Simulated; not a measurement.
# Angle-resolved view of monolayer YI3, part 2 of 2

How far below the vacuum do the levels of monolayer YI3 lie, and where along the normal do they sit?

DFT, PBEsol, plane-wave PAW, default files, scalar-relativistic (the session's first sound run).

So far, upper vacuum level less the lowest empty level (Kohn–Sham affinity) (eV): step 3 (relaxing the atoms) 3.59.

## (4) Layer-resolved bands, DOS and potential (continued)

Shapes are the site's partial DOS without matrix elements, which overweights lines from ligand s bands. Intensity, Y L-beta2 against emission energy less the core level's binding energy, zero at the valence-band maximum; read off at these points:

| emission energy less the core level's binding energy (eV) | intensity, Y L-beta2 (% of the unpolarised maximum) |
| --- | --- |
| -23.0 | 0.395 |
| -22.0 | 0.496 |
| -21.0 | 0.499 |
| -20.0 | 0.504 |
| -19.0 | 0.562 |
| -18.0 | 0.663 |
| -17.0 | 0.819 |
| -16.0 | 1.06 |
| -15.0 | 1.49 |
| -14.0 | 2.32 |
| -13.0 | 4.34 |
| -12.0 | 9.92 |
| -11.2 | 14.4 |
| -11.0 | 14.0 |
| -10.0 | 7.32 |
| -9.0 | 4.21 |
| -8.0 | 3.56 |
| -7.0 | 3.97 |
| -6.0 | 5.41 |
| -5.0 | 8.85 |
| -4.0 | 18.4 |
| -3.0 | 48.7 |
| -2.0 | 96.3 |
| -1.7 | 99.8 |
| -1.0 | 75.5 |
| 0.0 | 32.3 |
| 1.0 | 12.8 |

Window up to 6.7 eV. Shell moments, by row:

| element | shell | occupied states an atom | centre of occupied part (eV) | rms width of occupied part (eV) | centre up to the window's top (eV) | rms width up to the window's top (eV) |
| --- | --- | --- | --- | --- | --- | --- |
| I | 5s | 1.894 | -11.09 | 1.558 | -10.41 | 3.636 |
| I | 5p | 5.247 | -1.494 | 1.521 | -0.8452 | 2.39 |
| Y | 5s | 0.5241 | -5.937 | 4.444 | 1.232 | 6.433 |
| Y | 4p | 5.91 | -21.9 | 0.08942 | -21.9 | 0.08942 |
| Y | 5p* | 0.2225 | -3.002 | 3.521 | 5.462 | 2.248 |
| Y | 4d | 1.917 | -2.875 | 3.214 | 2.649 | 3.264 |

The spectra weight each projected shell by its atomic cross section (Dirac–Hartree–Slater) and angular factor, for unpolarised light with the analyser at 60° from the beam. Broadening, on top of any smearing of the DOS itself: a Gaussian of 0.6 eV and a Lorentzian of 0.05 eV plus 0.05 times the binding energy (full widths), Fermi edge at 77 K. Each atom is damped by exp[−depth/(λ cos θ)], θ = 45° from the normal, λ from the universal curve. Curves are cut 10 eV under the photon energy, above any shell that the free atom's threshold puts out of reach, or at the lower edge of the window: 10.1 eV at 21.2 eV, 23.8 eV at 40.8 eV, 23.8 eV at 150 eV, 23.8 eV at 1486.7 eV and 23.8 eV at 5950 eV. A star in tables and legends marks shells that hold the states left over by the projection (0.4 % of the filled ones), a stand-in for orbitals that the files don't project on. Dipole terms alone, which is rough above 3 keV; no background, satellites or final-state effects.

Share of each shell in the spectrum's area (%), by photon energy:

| shell | 21.2 eV | 40.8 eV | 150 eV | 1486.7 eV | 5950 eV |
| --- | --- | --- | --- | --- | --- |
| I 5s | 0.0 | 3.4 | 23.6 | 18.4 | 29.1 |
| I 5p | 82.2 | 36.1 | 31.5 | 39.7 | 42.5 |
| Y 4p | 0.0 | 51.3 | 35.3 | 39.1 | 27.4 |
| Y 4d | 17.7 | 9.0 | 9.0 | 2.5 | 0.4 |

Cross sections used, in Mb an electron:

| shell | 21.2 eV | 40.8 eV | 150 eV | 1486.7 eV | 5950 eV |
| --- | --- | --- | --- | --- | --- |
| I 5s | - | 0.050 | 0.030 | 9.6e-4 | 7.1e-5 |
| I 5p | 1.9 | 0.19 | 0.016 | 7.5e-4 | 3.8e-5 |
| Y 4p | - | 0.84 | 0.051 | 0.0021 | 6.8e-5 |
| Y 4d | 4.2 | 0.46 | 0.040 | 4.0e-4 | 3.3e-6 |

Regions along c: top from 10.6 to 15.0 Å, middle from 8.6 to 9.8 Å.

States with weight above 0.08 nearest the zero at K of the zone, within the window kept, -3.0 to 7.0 eV (levels that the program groups as degenerate share a row):

| E (eV) | weight, total | weight, top | weight, middle |
| --- | --- | --- | --- |
| -2.17 | 2.00 | 0.64 | 0.23 |
| -2.00 | 1.00 | 0.32 | 0.10 |
| -1.81 | 2.00 | 0.57 | 0.35 |
| -1.57 | 1.00 | 0.28 | 0.19 |
| -1.53 | 1.00 | 0.30 | 0.11 |
| -1.02 | 2.00 | 0.65 | 0.19 |
| -0.82 | 1.00 | 0.35 | 0.07 |
| -0.64 | 1.00 | 0.34 | 0.08 |
| -0.56 | 2.00 | 0.69 | 0.14 |
| -0.34 | 2.00 | 0.67 | 0.15 |

States with weight above 0.08 nearest the zero at Γ of the zone, within the window kept, -3.0 to 7.0 eV (levels that the program groups as degenerate share a row):

| E (eV) | weight, total | weight, top | weight, middle |
| --- | --- | --- | --- |
| -2.26 | 2.00 | 0.64 | 0.18 |
| -2.14 | 2.00 | 0.63 | 0.24 |
| -1.80 | 1.00 | 0.33 | 0.09 |
| -1.68 | 1.00 | 0.39 | 0.04 |
| -1.55 | 2.00 | 0.53 | 0.39 |
| -1.40 | 2.00 | 0.52 | 0.43 |
| -1.25 | 1.00 | 0.38 | 0.03 |
| -0.73 | 1.00 | 0.30 | 0.10 |
| -0.34 | 2.00 | 0.64 | 0.20 |
| 0.00 | 2.00 | 0.75 | 0.06 |

States with weight above 0.08 nearest the zero at M of the zone, within the window kept, -3.0 to 7.0 eV (levels that the program groups as degenerate share a row):

| E (eV) | weight, total | weight, top | weight, middle |
| --- | --- | --- | --- |
| -1.47 | 1.00 | 0.34 | 0.08 |
| -1.34 | 1.00 | 0.33 | 0.07 |
| -1.33 | 1.00 | 0.32 | 0.11 |
| -1.17 | 1.00 | 0.30 | 0.13 |
| -0.91 | 1.00 | 0.32 | 0.10 |
| -0.72 | 1.00 | 0.33 | 0.09 |
| -0.70 | 1.00 | 0.35 | 0.07 |
| -0.47 | 1.00 | 0.35 | 0.07 |
| -0.44 | 1.00 | 0.34 | 0.07 |
| -0.22 | 1.00 | 0.37 | 0.04 |

The largest force component on a free atom is 0.052 eV/Å, a little over the usual target of 0.03 eV/Å.

## (5) With spin–orbit coupling

This step: DFT, PBEsol, plane-wave PAW, default files, with spin-orbit coupling.

Spin–orbit coupling splits and shifts levels of heavy atoms, so the bands are solved again with spinors.

input.yaml

```yaml
crystal:
  lattice:
    - [7.2980272675, 0.0, 0.0]
    - [-3.6490136338, 6.3202770112, 0.0]
    - [0.0, 0.0, 18.4889088]
  atoms:
    - { symbol: I, position: [0.9977763013, 0.3311323642, 0.5943913196] }
    - { symbol: I, position: [0.3333560629, 0.0022236987, 0.5943913196] }
    - { symbol: I, position: [0.6688676358, 0.6666439371, 0.5943913196] }
    - { symbol: "Y", position: [0.6666666667, 0.3333333333, 0.5000344773] }
    - { symbol: "Y", position: [0.0, 0.0, 0.4999655227] }
    - { symbol: I, position: [0.6688903654, 0.0022009692, 0.4056086804] }
    - { symbol: I, position: [0.3333106038, 0.3311096346, 0.4056086804] }
    - { symbol: I, position: [0.9977990308, 0.6666893962, 0.4056086804] }
kpoints:
  mp_grid: { grid: [3, 3, 1] }
  band_path:
    path:
      - [0.3333333333333, 0.3333333333333, 0.0]
      - [0.0, 0.0, 0.0]
      - [0.5, 0.0, 0.0]
      - [0.3333333333333, 0.3333333333333, 0.0]
    npoints: 20
scf:
  occupations: { method: fermi_dirac, width: 0.02 }
  n_extra_bands: 36
hamiltonian:
  xc: pbesol
  pseudopotentials: { kind: paw_fr }
output:
  forces: true
  write_potential: true
  volumetric_format: []
  fatbands: true
magnetization:
  noncollinear: true
  spin_orbit: true
```

Started as:

```sh
dft run input.yaml --threads 4 --pin off --max-ram 14336MiB --backend cpu --events-out ev --progress --plain --runs-dir out
```

It took 22 min on 4 threads of Arm Neoverse V2, shared host; peak memory 11 GiB.

This step gave:

| Property | Result |
| --- | --- |
| free energy | -52214.2851 eV |
| Fermi energy | -0.5308 eV |
| gap on the k-mesh | 2.365 eV |
| gap on the path | 2.252 eV |
| least direct gap on the path | 2.700 eV |
| valence top on path | 0 eV |
| ionisation potential, upper face | 5.952 eV |
| upper vacuum level less the lowest empty level (Kohn–Sham affinity) | 3.700 eV |
| ionisation potential, lower face | 5.952 eV |

The electronic bands at the labelled points (eV, zero at the valence-band maximum; v1 is the highest filled band, c1 the lowest empty one):

| point | v4 | v3 | v2 | v1 | c1 | c2 | c3 | c4 |
| --- | --- | --- | --- | --- | --- | --- | --- | --- |
| K | -0.63 | -0.63 | -0.54 | -0.54 | 2.37 | 2.37 | 2.38 | 2.38 |
| halfway | -0.62 | -0.62 | -0.37 | -0.37 | 2.60 | 2.60 | 2.65 | 2.65 |
| Γ | -0.43 | -0.43 | 0.00 | 0.00 | 2.84 | 2.84 | 2.88 | 2.88 |
| halfway | -0.58 | -0.58 | -0.32 | -0.32 | 2.61 | 2.61 | 2.73 | 2.73 |
| M | -0.69 | -0.69 | -0.45 | -0.45 | 2.25 | 2.25 | 2.60 | 2.60 |
| halfway | -0.64 | -0.64 | -0.49 | -0.49 | 2.29 | 2.29 | 2.49 | 2.49 |
| K | -0.63 | -0.63 | -0.54 | -0.54 | 2.37 | 2.37 | 2.38 | 2.38 |

The two runs compared:

| quantity | this run | base run | difference |
| --- | --- | --- | --- |
| ionisation potential, upper face (eV) | 5.9525 | 6.3312 | -0.379 |
| upper vacuum level less the lowest empty level (Kohn–Sham affinity) (eV) | 3.7005 | 3.7142 | -0.0137 |
| gap on the path (eV) | 2.2521 | 2.617 | -0.365 |
| gap on the k-mesh (eV) | 2.3648 | 2.7392 | -0.374 |

The two runs differ clearly in the gap on the path: 2.25 eV against 2.62 eV.

## (6) Spin texture

Spinor states on a small grid round the zone centre. With an inversion centre and no moments every level is a pair of opposite spins, so no net spin is expected.

Edit input.yaml of step 5 so:

```diff
@@ -18,7 +18,12 @@
     path:
-      - [0.3333333333333, 0.3333333333333, 0.0]
-      - [0.0, 0.0, 0.0]
-      - [0.5, 0.0, 0.0]
-      - [0.3333333333333, 0.3333333333333, 0.0]
-    npoints: 20
+      - [-0.2903793, -0.1062862, 0.0]
+      - [-0.2177845, -0.1425836, 0.0]
+      - [-0.1451896, -0.178881, 0.0]
+      - [-0.0725948, -0.2151784, 0.0]
+      - [0.0, -0.2514758, 0.0]
+      - [0.0725948, -0.2877732, 0.0]
+      # [... 73 more points ...]
+      - [0.2177845, 0.1425836, 0.0]
+      - [0.2903793, 0.1062862, 0.0]
+    npoints: 1
 scf:
```

Run time: 29 min. Hardware: 4 threads; peak memory 12 GiB; 1.9 h of CPU time.

Numbers from this step:

* upper vacuum level less the lowest empty level (Kohn–Sham affinity): 3.588 eV

The spin that the program lists for each member of a degenerate pair is arbitrary, and the pair's sum vanishes, so no texture is drawn.

## (7) Outcome

```yaml
ionisation_potential: 6.33 eV
electron_affinity_kohn_sham: 3.71 eV
```

What this shows: The valence top of monolayer YI3 lies 6.33 eV below the vacuum and the lowest empty level 3.71 eV without spin–orbit coupling (5.95 and 3.70 eV with it). The gap on the path is indirect, from Γ to M; with spin–orbit coupling it is indirect, from Γ to M, 2.25 eV. At 21.2 eV the valence spectrum has its highest listed peaks within 9.65 eV at 0.9 eV (I 5p) and 1.7 eV (I 5p). At 1486.7 eV the valence spectrum has its highest listed peaks within 13 eV at 0.9 eV (I 5p), 1.6 eV (I 5p) and 11.2 eV (I 5s), and the deeper Y 4p line at 21.9 eV is higher still (without the spin–orbit splitting that a measurement shows). The shell named is the one with most of the intensity, cross sections included, not always the one with most states there. In the main run, from 1486.7 eV towards hard X-rays the I 5s share grows by 11 points, as its cross section falls more slowly with photon energy than those of the shells it gains on. With spin-orbit coupling on, the ionisation potential moves from 6.33 to 5.95 eV. Where the k-mesh misses a band edge that the path finds, ionisation potential and affinity are moved to the path's edges (steps: bands and soc). The spectra rest on a 3×3×1 mesh, so closely spaced maxima can be ripples of the mesh. The affinity uses the Kohn–Sham gap, which is too small, so the true affinity is lower and the true ionisation potential usually higher.

[Logs are printed without paths, hosts, clocks, repeated set-up lines and the standing remarks that a program may print on its own settings, such as how far it seeks lower states.]

[Hosts, paths, dates, database ids (printed as entryN), source tags and the programs' standing remarks are cut or masked in the printed files.]

[Maps of the electrostatic potential energy from the program leave out the sawtooth potential of an applied field or a dipole correction, so their vacuum need not be flat; work functions include it.]
